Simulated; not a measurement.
# The substitutional impurity Pt_Mg in MgF2 (P4_2/mnm) at charge 0

Wanted: the geometry of Pt_Mg at charge 0 in MgF2 (P4_2/mnm), and the states that it brings. We take a cell of 72 host atoms with 1 Mg taken out and 1 Pt put in.

Program: an electronic-structure code. Level of theory: plane-wave PAW DFT, PBEsol; relaxation and single points of a defect supercell. Results are calculated unless marked as measured.

## 1. Set-up

The cell holds 72 atoms: 23 Mg, 48 F and 1 Pt. Its edges and angles: a = 9.279 Å, b = 9.279 Å, c = 9.191 Å, α = 90.0°, β = 90.0°, γ = 90.0°. It derives from MgF2 (space group P4_2/mnm). Nearest the centre at fractional (0.500, 0.500, 0.667): Pt68 at 0.00 Å, F15 at 1.99 Å, F71 at 1.99 Å, F28 at 2.00 Å, F54 at 2.00 Å, F34 at 2.00 Å, F48 at 2.00 Å, Mg62 at 3.06 Å.

Coordinates:

```xyz
72
Lattice="9.2787 0.0000 0.0000 0.0000 9.2787 0.0000 0.0000 0.0000 9.1909" Properties=species:S:1:pos:R:3 pbc="T T T"
Mg    2.3197    2.3197    1.5318
Mg    0.0000    0.0000    0.0000
F     3.2315    3.2315    0.0000
F     3.7276    0.9118    1.5318
F     1.4079    1.4079    0.0000
F     0.9118    3.7276    1.5318
Mg    2.3197    2.3197    4.5955
Mg    0.0000    0.0000    3.0636
F     3.2315    3.2315    3.0636
F     3.7276    0.9118    4.5955
F     1.4079    1.4079    3.0636
F     0.9118    3.7276    4.5955
Mg    2.3197    2.3197    7.6591
Mg    0.0000    0.0000    6.1273
F     3.2315    3.2315    6.1273
F     3.7276    0.9118    7.6591
F     1.4079    1.4079    6.1273
F     0.9118    3.7276    7.6591
Mg    2.3197    6.9591    1.5318
Mg    0.0000    4.6394    0.0000
F     3.2315    7.8709    0.0000
F     3.7276    5.5512    1.5318
F     1.4079    6.0472    0.0000
F     0.9118    8.3669    1.5318
Mg    2.3197    6.9591    4.5955
Mg    0.0000    4.6394    3.0636
F     3.2315    7.8709    3.0636
F     3.7276    5.5512    4.5955
F     1.4079    6.0472    3.0636
F     0.9118    8.3669    4.5955
Mg    2.3197    6.9591    7.6591
Mg    0.0000    4.6394    6.1273
F     3.2315    7.8709    6.1273
F     3.7276    5.5512    7.6591
F     1.4079    6.0472    6.1273
F     0.9118    8.3669    7.6591
Mg    6.9591    2.3197    1.5318
Mg    4.6394    0.0000    0.0000
F     7.8709    3.2315    0.0000
F     8.3669    0.9118    1.5318
F     6.0472    1.4079    0.0000
F     5.5512    3.7276    1.5318
Mg    6.9591    2.3197    4.5955
Mg    4.6394    0.0000    3.0636
F     7.8709    3.2315    3.0636
F     8.3669    0.9118    4.5955
F     6.0472    1.4079    3.0636
F     5.5512    3.7276    4.5955
Mg    6.9591    2.3197    7.6591
Mg    4.6394    0.0000    6.1273
F     7.8709    3.2315    6.1273
F     8.3669    0.9118    7.6591
F     6.0472    1.4079    6.1273
F     5.5512    3.7276    7.6591
Mg    6.9591    6.9591    1.5318
Mg    4.6394    4.6394    0.0000
F     7.8709    7.8709    0.0000
F     8.3669    5.5512    1.5318
F     6.0472    6.0472    0.0000
F     5.5512    8.3669    1.5318
Mg    6.9591    6.9591    4.5955
Mg    4.6394    4.6394    3.0636
F     7.8709    7.8709    3.0636
F     8.3669    5.5512    4.5955
F     6.0472    6.0472    3.0636
F     5.5512    8.3669    4.5955
Mg    6.9591    6.9591    7.6591
Pt    4.6394    4.6394    6.1273
F     7.8709    7.8709    6.1273
F     8.3669    5.5512    7.6591
F     6.0472    6.0472    6.1273
F     5.5512    8.3669    7.6591
```

Screening for the image-charge correction: ε∞ = (2.03, 2.03, 2.06), ε0 = (5.73, 5.73, 4.84), from a response run on this crystal (DFPT, PBEsol) at that run's own cell.

The cell's shortest repeat is 9.2 Å.

## 2. Relaxation, PBEsol

Random displacements of about 0.05 Å break the site symmetry at the start, so that the relaxation can reach a distorted minimum if there is one. Forces are taken at one point at (¼, ¼, ¼).

q0.relax/input.yaml

```yaml
crystal:
  lattice:
    - [4.63936861, 0.0, 0.0]
    - [0.0, 4.63936861, 0.0]
    - [0.0, 0.0, 3.06364118]
  atoms:
    - { symbol: Mg, position: [0.5, 0.5, 0.5] }
    - { symbol: Mg, position: [0.0, 0.0, 0.0] }
    - { symbol: F, position: [0.69653738, 0.69653738, 0.0] }
    - { symbol: F, position: [0.80346262, 0.19653738, 0.5] }
    - { symbol: F, position: [0.30346262, 0.30346262, 0.0] }
    - { symbol: F, position: [0.19653738, 0.80346262, 0.5] }
  supercell: [2, 2, 3]
  defects: [{ substitution: { at: 67, symbol: Pt } }]
basis:
  ecutwfc: 420
  xc_grid: 2
hamiltonian:
  xc: pbesol
  pseudopotentials: { kind: paw, paw: { folder: soft_1 }, xc_functional: pbe }
kpoints:
  mp_grid: { grid: [1, 1, 1], shift: [0.25, 0.25, 0.25] }
scf:
  occupations: { method: fixed }
  max_iter: 100
output:
  forces: true
  charged_corrections: { epsilon: [2.03, 2.03, 2.06], static_epsilon: [5.73, 5.73, 4.84] }
relax:
  f_tol: 0.02
  max_steps: 80
  random_displacement: { amplitude: 0.05, seed: 7736 }
checkpoint:
  write: "../q0.relax.run"
  compress: false
  write_wavefunctions: true
  write_every: 100000
```

Run with:

```sh
> dft run input.yaml --threads 4 --pin off --max-ram 7536MiB --backend cpu --events-out ev --progress --plain --runs-dir out
```

Numbers of over 12 decimals in the logs are rounded to 6 here.

Log:

```text
[... repeated set-up lines and file paths are left out, and long positions are rounded to six places ...]
Engine: dft, aarch64-unknown-linux-gnu
Pseudopotentials: kind: paw
Pseudopotential: Mg, paw, valence charge 10, recommended cutoff 420 eV (normal), soft_1/Mg.paw
Pseudopotential: F, paw, valence charge 7, recommended cutoff 420 eV (normal), soft_1/F.paw
Pseudopotential: Pt, paw, valence charge 18, recommended cutoff 420 eV (normal), soft_1/Pt.paw
Functional definition: PBEsol
  exchange = pbesol_x
  correlation = pbesol_c
Crystal: 72 atoms, lattice volume = 791.292 Å³
Basis set: ecut = 420 eV, 15483 PW (Γ), exchange–correlation on 128×128×128 points (8 copies of the dense FFT grid, shifted against one another)
Bands: 364, of which v1, the nominal top of the filled ones, is band 292 counted from 1 (291 counted from 0)
Symmetry: 1 space group operations
k-points: 1
Non-local potential: Mg, projectors of the file, l = 0: 3, l = 1: 2, l = 2: 1
Non-local potential: F, projectors of the file, l = 0: 2, l = 1: 2, l = 2: 1
Non-local potential: Pt, projectors of the file, l = 0: 3, l = 1: 2, l = 2: 2, l = 3: 1
PAW form: soft (Blöchl's): semilocal exchange-correlation on the pseudo side does not see the compensation charge
PAW frozen core: Mg, regenerated for the run's functional, and the local potential with it (the file was generated under x = pbe(κ = 0.804, μ = 0.219515), c = pbe(β = 0.066725))
PAW frozen core: F, regenerated for the run's functional, and the local potential with it (the file was generated under x = pbe(κ = 0.804, μ = 0.219515), c = pbe(β = 0.066725))
PAW frozen core: Pt, regenerated for the run's functional, and the local potential with it (the file was generated under x = pbe(κ = 0.804, μ = 0.219515), c = pbe(β = 0.066725))
PAW one-centre angular grid: Mg, 110 points (default); XC on 64 Gauss nodes
PAW one-centre angular grid: F, 110 points (default); XC on 64 Gauss nodes
PAW one-centre angular grid: Pt, 590 points (default); XC on 64 Gauss nodes
Initial density: superposition of atomic densities (chi_scale 0.1, normalization cell, long waves kept (reshape's long-wave potential 0.17 eV rms))
Initial wavefunctions: pseudopotential atomic-orbital guess
Functional: x = pbesol(κ = 0.804, μ = 0.123457), c = pbesol(β = 0.046)
SCF iter   1: F=—  HF=-94918.713671 eV  |F-HF|=—  |Δ(HF+E_count)|=         —  Δρ=1.22e-1  dr2=8.25e1  ethr=3.10e-3  ⟨swp⟩=4.0  Hψ=1080  notcnv=0  defer=70
preconditioner: auto → Resta (q_TF=auto, 2.594 Å⁻¹)  ε∞=3.1  [insulator: Δε(μ)=0.197 eV  Ē_g=18.156 eV  n_scr=250 (ndim 8)  ℏωp=26.1 eV  f_vac=0.006  ε∞_Penn≈3.1]
SCF iter   2: F=—  HF=-94895.204330 eV  |F-HF|=—  |Δ(HF+E_count)|=    2.35e1  Δρ=5.69e-2  dr2=1.87e1  ethr=3.10e-3  ⟨swp⟩=3.0  Hψ=693  notcnv=0  defer=67
SCF iter   3: F=—  HF=-94892.994543 eV  |F-HF|=—  |Δ(HF+E_count)|=    2.21e0  Δρ=3.75e-2  dr2=7.67e0  ethr=3.10e-3  ⟨swp⟩=2.0  Hψ=663  notcnv=0  defer=67
SCF iter   4: F=—  HF=-94891.835503 eV  |F-HF|=—  |Δ(HF+E_count)|=    1.16e0  Δρ=3.15e-2  dr2=4.23e0  ethr=1.31e-3  ⟨swp⟩=3.0  Hψ=685  notcnv=0  defer=70
SCF iter   5: F=—  HF=-94891.259692 eV  |F-HF|=—  |Δ(HF+E_count)|=   5.76e-1  Δρ=2.07e-2  dr2=1.48e0  ethr=7.25e-4  ⟨swp⟩=2.0  Hψ=567  notcnv=0  defer=70
SCF iter   6: F=—  HF=-94891.149852 eV  |F-HF|=—  |Δ(HF+E_count)|=   1.10e-1  Δρ=2.44e-2  dr2=1.95e0  ethr=2.53e-4  ⟨swp⟩=2.0  Hψ=684  notcnv=0  defer=70
SCF iter   7: F=—  HF=-94891.135006 eV  |F-HF|=—  |Δ(HF+E_count)|=   1.48e-2  Δρ=2.31e-2  dr2=1.73e0  ethr=2.53e-4  ⟨swp⟩=2.0  Hψ=298  notcnv=0  defer=67
SCF iter   8: F=—  HF=-94891.043270 eV  |F-HF|=—  |Δ(HF+E_count)|=   9.17e-2  Δρ=1.82e-2  dr2=1.05e0  ethr=2.53e-4  ⟨swp⟩=2.0  Hψ=298  notcnv=0  defer=67
SCF iter   9: F=—  HF=-94891.291689 eV  |F-HF|=—  |Δ(HF+E_count)|=   2.48e-1  Δρ=2.52e-2  dr2=2.05e0  ethr=1.80e-4  ⟨swp⟩=2.0  Hψ=566  notcnv=0  defer=68
SCF iter  10: F=—  HF=-94891.215496 eV  |F-HF|=—  |Δ(HF+E_count)|=   7.62e-2  Δρ=2.34e-2  dr2=1.77e0  ethr=1.80e-4  ⟨swp⟩=2.0  Hψ=391  notcnv=0  defer=67
SCF iter  11: F=—  HF=-94891.110808 eV  |F-HF|=—  |Δ(HF+E_count)|=   1.05e-1  Δρ=1.96e-2  dr2=1.22e0  ethr=1.80e-4  ⟨swp⟩=2.0  Hψ=299  notcnv=0  defer=67
SCF iter  12: F=—  HF=-94891.067888 eV  |F-HF|=—  |Δ(HF+E_count)|=   4.29e-2  Δρ=2.00e-2  dr2=1.25e0  ethr=1.80e-4  ⟨swp⟩=2.0  Hψ=298  notcnv=0  defer=67
SCF iter  13: F=—  HF=-94891.050980 eV  |F-HF|=—  |Δ(HF+E_count)|=   1.69e-2  Δρ=1.67e-2  dr2=9.04e-1  ethr=1.80e-4  ⟨swp⟩=1.0  Hψ=297  notcnv=0  defer=67
SCF iter  14: F=—  HF=-94891.063185 eV  |F-HF|=—  |Δ(HF+E_count)|=   1.22e-2  Δρ=2.09e-2  dr2=1.40e0  ethr=1.55e-4  ⟨swp⟩=1.0  Hψ=297  notcnv=0  defer=67
SCF iter  15: F=—  HF=-94891.042918 eV  |F-HF|=—  |Δ(HF+E_count)|=   2.03e-2  Δρ=1.49e-2  dr2=7.33e-1  ethr=1.55e-4  ⟨swp⟩=1.0  Hψ=297  notcnv=0  defer=67
SCF iter  16: F=—  HF=-94891.046767 eV  |F-HF|=—  |Δ(HF+E_count)|=   3.85e-3  Δρ=2.03e-2  dr2=1.34e0  ethr=1.26e-4  ⟨swp⟩=1.0  Hψ=297  notcnv=0  defer=67
SCF iter  17: F=—  HF=-94891.039525 eV  |F-HF|=—  |Δ(HF+E_count)|=   7.24e-3  Δρ=5.09e-3  dr2=8.64e-2  ethr=1.26e-4  ⟨swp⟩=1.0  Hψ=297  notcnv=0  defer=67
SCF iter  18: F=—  HF=-94891.040064 eV  |F-HF|=—  |Δ(HF+E_count)|=   5.39e-4  Δρ=1.21e-2  dr2=4.76e-1  ethr=1.48e-5  ⟨swp⟩=1.0  Hψ=297  notcnv=0  defer=67  recentre
SCF iter  19: F=—  HF=-94891.040219 eV  |F-HF|=—  |Δ(HF+E_count)|=   1.55e-4  Δρ=1.21e-2  dr2=4.65e-1  ethr=1.48e-5  ⟨swp⟩=1.0  Hψ=297  notcnv=0  defer=67
SCF iter  20: F=—  HF=-94891.049509 eV  |F-HF|=—  |Δ(HF+E_count)|=   9.29e-3  Δρ=1.87e-2  dr2=1.11e0  ethr=1.48e-5  ⟨swp⟩=1.0  Hψ=297  notcnv=0  defer=67  recentre
SCF iter  21: F=—  HF=-94891.039646 eV  |F-HF|=—  |Δ(HF+E_count)|=   9.86e-3  Δρ=6.70e-3  dr2=1.44e-1  ethr=1.48e-5  ⟨swp⟩=1.0  Hψ=297  notcnv=0  defer=67
SCF iter  22: F=—  HF=-94891.039480 eV  |F-HF|=—  |Δ(HF+E_count)|=   1.66e-4  Δρ=2.41e-3  dr2=1.95e-2  ethr=1.48e-5  ⟨swp⟩=1.0  Hψ=297  notcnv=0  defer=67
SCF iter  23: F=—  HF=-94891.039447 eV  |F-HF|=—  |Δ(HF+E_count)|=   3.29e-5  Δρ=1.21e-3  dr2=5.12e-3  ethr=3.34e-6  ⟨swp⟩=1.0  Hψ=297  notcnv=0  defer=67
SCF iter  24: F=—  HF=-94891.041316 eV  |F-HF|=—  |Δ(HF+E_count)|=   1.87e-3  Δρ=2.40e-3  dr2=1.90e-2  ethr=8.76e-7  ⟨swp⟩=1.0  Hψ=297  notcnv=0  defer=67
SCF iter  25: F=—  HF=-94891.041302 eV  |F-HF|=—  |Δ(HF+E_count)|=   1.42e-5  Δρ=7.52e-4  dr2=1.81e-3  ethr=8.76e-7  ⟨swp⟩=1.0  Hψ=297  notcnv=0  defer=67
SCF iter  26: F=—  HF=-94891.041314 eV  |F-HF|=—  |Δ(HF+E_count)|=   1.29e-5  Δρ=1.54e-3  dr2=7.53e-3  ethr=3.09e-7  ⟨swp⟩=1.0  Hψ=297  notcnv=0  defer=67  recentre
SCF iter  27: F=—  HF=-94891.041313 eV  |F-HF|=—  |Δ(HF+E_count)|=   1.79e-6  Δρ=1.35e-3  dr2=5.74e-3  ethr=3.09e-7  ⟨swp⟩=1.0  Hψ=297  notcnv=0  defer=67
SCF iter  28: F=—  HF=-94891.041324 eV  |F-HF|=—  |Δ(HF+E_count)|=   1.18e-5  Δρ=2.20e-3  dr2=1.61e-2  ethr=3.09e-7  ⟨swp⟩=1.0  Hψ=297  notcnv=0  defer=67  recentre
SCF iter  29: F=—  HF=-94891.041309 eV  |F-HF|=—  |Δ(HF+E_count)|=   1.57e-5  Δρ=8.03e-4  dr2=2.14e-3  ethr=3.09e-7  ⟨swp⟩=1.0  Hψ=297  notcnv=0  defer=67
SCF iter  30: F=—  HF=-94891.041307 eV  |F-HF|=—  |Δ(HF+E_count)|=   1.95e-6  Δρ=2.65e-4  dr2=2.32e-4  ethr=3.09e-7  ⟨swp⟩=1.0  Hψ=297  notcnv=0  defer=67
SCF iter  31: F=—  HF=-94891.041307 eV  |F-HF|=—  |Δ(HF+E_count)|=   2.23e-7  Δρ=8.21e-5  dr2=2.18e-5  ethr=3.97e-8  ⟨swp⟩=1.0  Hψ=297  notcnv=0  defer=67
SCF iter  32: F=-94891.041306 eV  HF=-94891.041307 eV  |F-HF|=2.77e-8  |Δ(HF+E_count)|=   1.89e-8  Δρ=3.65e-6  dr2=4.12e-8  ethr=1.71e-9  ⟨swp⟩=2.0  Hψ=694  notcnv=0
SCF 1 converged in 32 iterations: F = -94891.041306 eV  dr2 = 4.12e-8
  greatest PAW one-centre occupation: 1.000 electrons in one spin orbital (limit 2), on the Mg atom at site 0 (counted from 0), in its partial waves of l = 0
relax step   1: F+E_penalty+E_count = -94891.04130650 eV  Δ(F+E_penalty+E_count) = +0.000e0 eV  max|allowed force component| = 4.330e0 eV/Å  Δτ_max = 0.0000 Å  (32 SCF iters, dr2 threshold 1.00e-5 eV, accepted)
[... the SCF cycles and remarks between the steps are left out from here to the last step ...]
relax step   2: F+E_penalty+E_count = -94893.23060894 eV  Δ(F+E_penalty+E_count) = -2.189e0 eV  max|allowed force component| = 1.270e0 eV/Å  Δτ_max = 0.1619 Å  (40 SCF iters, dr2 threshold 1.00e-4 eV, accepted)
relax step   3: F+E_penalty+E_count = -94893.97047625 eV  Δ(F+E_penalty+E_count) = -7.399e-1 eV  max|allowed force component| = 4.559e-1 eV/Å  Δτ_max = 0.2000 Å  (8 SCF iters, dr2 threshold 1.00e-4 eV, accepted)
relax step   4: F+E_penalty+E_count = -94894.05219626 eV  Δ(F+E_penalty+E_count) = -8.172e-2 eV  max|allowed force component| = 2.678e-1 eV/Å  Δτ_max = 0.0336 Å  (10 SCF iters, dr2 threshold 1.79e-5 eV, accepted)
relax step   5: F+E_penalty+E_count = -94894.31937625 eV  Δ(F+E_penalty+E_count) = -2.672e-1 eV  max|allowed force component| = 3.131e-1 eV/Å  Δτ_max = 0.2000 Å  (8 SCF iters, dr2 threshold 9.24e-6 eV, accepted)
relax step   6: F+E_penalty+E_count = -94894.36538948 eV  Δ(F+E_penalty+E_count) = -4.601e-2 eV  max|allowed force component| = 2.599e-1 eV/Å  Δτ_max = 0.0793 Å  (5 SCF iters, dr2 threshold 3.38e-5 eV, accepted)
relax step   7: F+E_penalty+E_count = -94894.38741717 eV  Δ(F+E_penalty+E_count) = -2.203e-2 eV  max|allowed force component| = 7.812e-2 eV/Å  Δτ_max = 0.0506 Å  (5 SCF iters, dr2 threshold 4.65e-5 eV, accepted)
relax step   8: F+E_penalty+E_count = -94894.38943305 eV  Δ(F+E_penalty+E_count) = -2.016e-3 eV  max|allowed force component| = 5.915e-3 eV/Å  Δτ_max = 0.0085 Å  (5 SCF iters, dr2 threshold 5.51e-7 eV, accepted)
iter 1 solved again at ethr=5.84e-11 eV; its pass at ethr=3.10e-3 eV (dr2=3.41e-7 eV) is discarded
SCF iter   1: F=—  HF=-94894.389501 eV  |F-HF|=—  |Δ(HF+E_count)|=         —  Δρ=8.96e-6  dr2=3.41e-7  ethr=5.84e-11  ⟨swp⟩=1.0  Hψ=891  notcnv=0  defer=67
SCF iter   2: F=—  HF=-94894.389433 eV  |F-HF|=—  |Δ(HF+E_count)|=   6.81e-5  Δρ=4.81e-6  dr2=1.12e-7  ethr=5.84e-11  ⟨swp⟩=2.0  Hψ=588  notcnv=0  defer=67
SCF iter   3: F=-94894.389433 eV  HF=-94894.389433 eV  |F-HF|=1.28e-8  |Δ(HF+E_count)|=   6.09e-8  Δρ=2.53e-6  dr2=3.66e-8  ethr=1.71e-11  ⟨swp⟩=4.0  Hψ=1143  notcnv=0
SCF 9 converged in 3 iterations: F = -94894.389433 eV  dr2 = 3.66e-8
relax step   9: F+E_penalty+E_count = -94894.38943311 eV  Δ(F+E_penalty+E_count) = -6.193e-8 eV  max|allowed force component| = 5.843e-3 eV/Å  Δτ_max = 0.0000 Å  (3 SCF iters, accepted)
NSCF: frozen V_eff on 1 k-points
the band table was solved once a step of the walk had ended and its energy, with any forces and stress, was formed, with the checks that follow a solve (1511 applications of the Hamiltonian). They found nothing against the state; [...]
SCF converged after 3 iterations
Free energy (F): -94894.389433 eV
Harris-Foulkes:  -94894.389433 eV  (|F-HF|=1.28e-8)
Internal energy: -94894.389433 eV  (E = F + TS)
E sigma→0 (E₀):  -94894.389433 eV
Fermi energy:    6.068431 eV
--- Per-component energies (eV) ---
  E_band       = -9826.204042
  E_kinetic    = 11776.622561
  E_local      = -66826.601741  (includes V_loc(G=0)·N_el)
  E_nonlocal   = 8903.725532
  E_hartree    = 23451.726974
  E_xc         = -4509.586007
  E_vxc        = -5797.183503  (∫ρ·V_xc dr)
  E_paw        = -25529.748889  (= ΣΔE_a)
  E_vpaw       = -4786.255748  (= ΣTr[D̂ρ^β])
  E_aug_tail   = 0.031673  (compensation charges beyond the density's cutoff)
  E_ewald      = -42164.237648
  E_core_change = 3.678112  (= ΣΔE_core)
  E_smearing   = -0.000000  (= −TS)
  E_closure    = 0.000000  (closes the sum)
  Σ components = -94894.389433   (vs F -94894.389433, Δ=0.00e0)
--- Forces (eV/Å), atoms counted from 1 ---
  atom   1  Mg     0.00092349     0.00181175    -0.00045160
  atom   2  Mg    -0.00181374     0.00068042     0.00003817
  [... 12 atoms left out ...]
  atom  15  F      0.00502179     0.00254899     0.00255800
  [... 12 atoms left out ...]
  atom  28  F      0.00203385     0.00046795    -0.00252725
  [... 5 atoms left out ...]
  atom  34  F      0.00159720     0.00100111    -0.00094740
  atom  35  F      0.00075286     0.00085118    -0.00024034
  [... 12 atoms left out ...]
  atom  48  F     -0.00164720     0.00111282     0.00086702
  [... 5 atoms left out ...]
  atom  54  F     -0.00271823    -0.00021849     0.00216724
  [... 1 atom left out ...]
  atom  56  Mg     0.00363188    -0.00355819     0.00088254
  [... 5 atoms left out ...]
  atom  62  Mg    -0.00480755     0.00350985    -0.00015424
  [... 5 atoms left out ...]
  atom  68  Pt    -0.00033265    -0.00253809    -0.00012696
  [... 2 atoms left out ...]
  atom  71  F     -0.00584323    -0.00256684    -0.00168635
  [... 1 atom left out ...]
  max |Σ_I F_I| component: 1.57e-5 eV/Å
--- Band table (eV) ---
  k-point 0: bands = ["-91.9128", "-68.1172", "-68.1171", "-68.1164", [... 356 left out ...] "18.0796", "18.1002", "18.1827", "18.2010"]
--- Relaxed structure (9 steps of the walk, 9 accepted, 0 SCFs on fresh bases) ---
  F+E_penalty+E_count = -94894.38943311 eV   max|allowed force component| = 5.843e-3 eV/Å
  atoms:
    - { symbol: Mg, position: [0.251017, 0.250244, 0.166730] }
    - { symbol: Mg, position: [0.001286, -0.001176, 0.001509] }
    [... 12 atoms left out ...]
    - { symbol: F, position: [0.348288, 0.347595, 0.666680] }
    [... 12 atoms left out ...]
    - { symbol: F, position: [0.404445, 0.595557, 0.496971] }
    [... 5 atoms left out ...]
    - { symbol: F, position: [0.380197, 0.618900, 0.887494] }
    - { symbol: F, position: [0.151237, 0.652997, 0.668562] }
    [... 12 atoms left out ...]
    - { symbol: F, position: [0.620353, 0.380119, 0.445919] }
    [... 5 atoms left out ...]
    - { symbol: F, position: [0.596439, 0.403890, 0.836418] }
    [... 1 atom left out ...]
    - { symbol: Mg, position: [0.495875, 0.504145, 0.005805] }
    [... 5 atoms left out ...]
    - { symbol: Mg, position: [0.504964, 0.495171, 0.327616] }
    [... 5 atoms left out ...]
    - { symbol: Pt, position: [0.500449, 0.499745, 0.666698] }
    [... 2 atoms left out ...]
    - { symbol: F, position: [0.652617, 0.651858, 0.666718] }
    [... 1 atom left out ...]
```

Wall time 2.7 min (4 threads of Arm Neoverse V1, shared host); peak memory 1.9 GiB; 10 min of CPU time.

Relaxation path:

```
step  energy less that of the first step (eV)  largest force component (eV/Å)
   1                                   0.0000                          4.3299
   2                                  -2.1893                          1.2703
   3                                  -2.9292                          0.4559
   4                                  -3.0109                          0.2678
   5                                  -3.2781                          0.3131
   6                                  -3.3241                          0.2599
   7                                  -3.3461                          0.0781
   8                                  -3.3481                          0.0059
   9                                  -3.3481                          0.0058
```

The atoms that moved most (Å, from the sites as typed, ahead of the random displacement, the mean shift of all atoms taken out):

| atom | dx | dy | dz | length |
| --- | --- | --- | --- | --- |
| F48 | 0.201 | -0.198 | -0.497 | 0.572 |
| F34 | -0.204 | 0.194 | 0.497 | 0.572 |
| F23 | -0.168 | 0.121 | 0.058 | 0.215 |
| F45 | 0.168 | -0.121 | -0.058 | 0.215 |
| F47 | 0.120 | -0.166 | -0.057 | 0.213 |
| F21 | -0.119 | 0.165 | 0.057 | 0.211 |
| Mg43 | 0.069 | -0.068 | -0.050 | 0.109 |
| Mg31 | -0.069 | 0.068 | 0.051 | 0.109 |

The largest force component ends at 0.0058 eV/Å, within the tolerance of 0.02 eV/Å. The energy fell by 3.35 eV, counted from the randomly displaced start.

Neighbours of Pt68 at the end:

| atom | distance (Å) |
| --- | --- |
| F71 | 1.996 |
| F15 | 1.997 |
| F28 | 2.004 |
| F54 | 2.004 |
| F34 | 2.566 |
| F48 | 2.567 |
| Mg62 | 3.117 |
| Mg56 | 3.117 |

(Part 1 of 2 ends here.)

[Logs are printed without paths, hosts, clocks, repeated set-up lines and the standing remarks that a program may print on its own settings, such as how far it seeks lower states.]

[Hosts, paths, dates, database ids (printed as entryN), source tags and the programs' standing remarks are cut or masked in the printed files.]

[A defect's name tells the site on which it was built; relaxed atoms can leave that site.]

[For some hosts the program warned that the k-mesh of the response run may be too coarse for force constants and the static dielectric constant; such warnings are not shown here.]
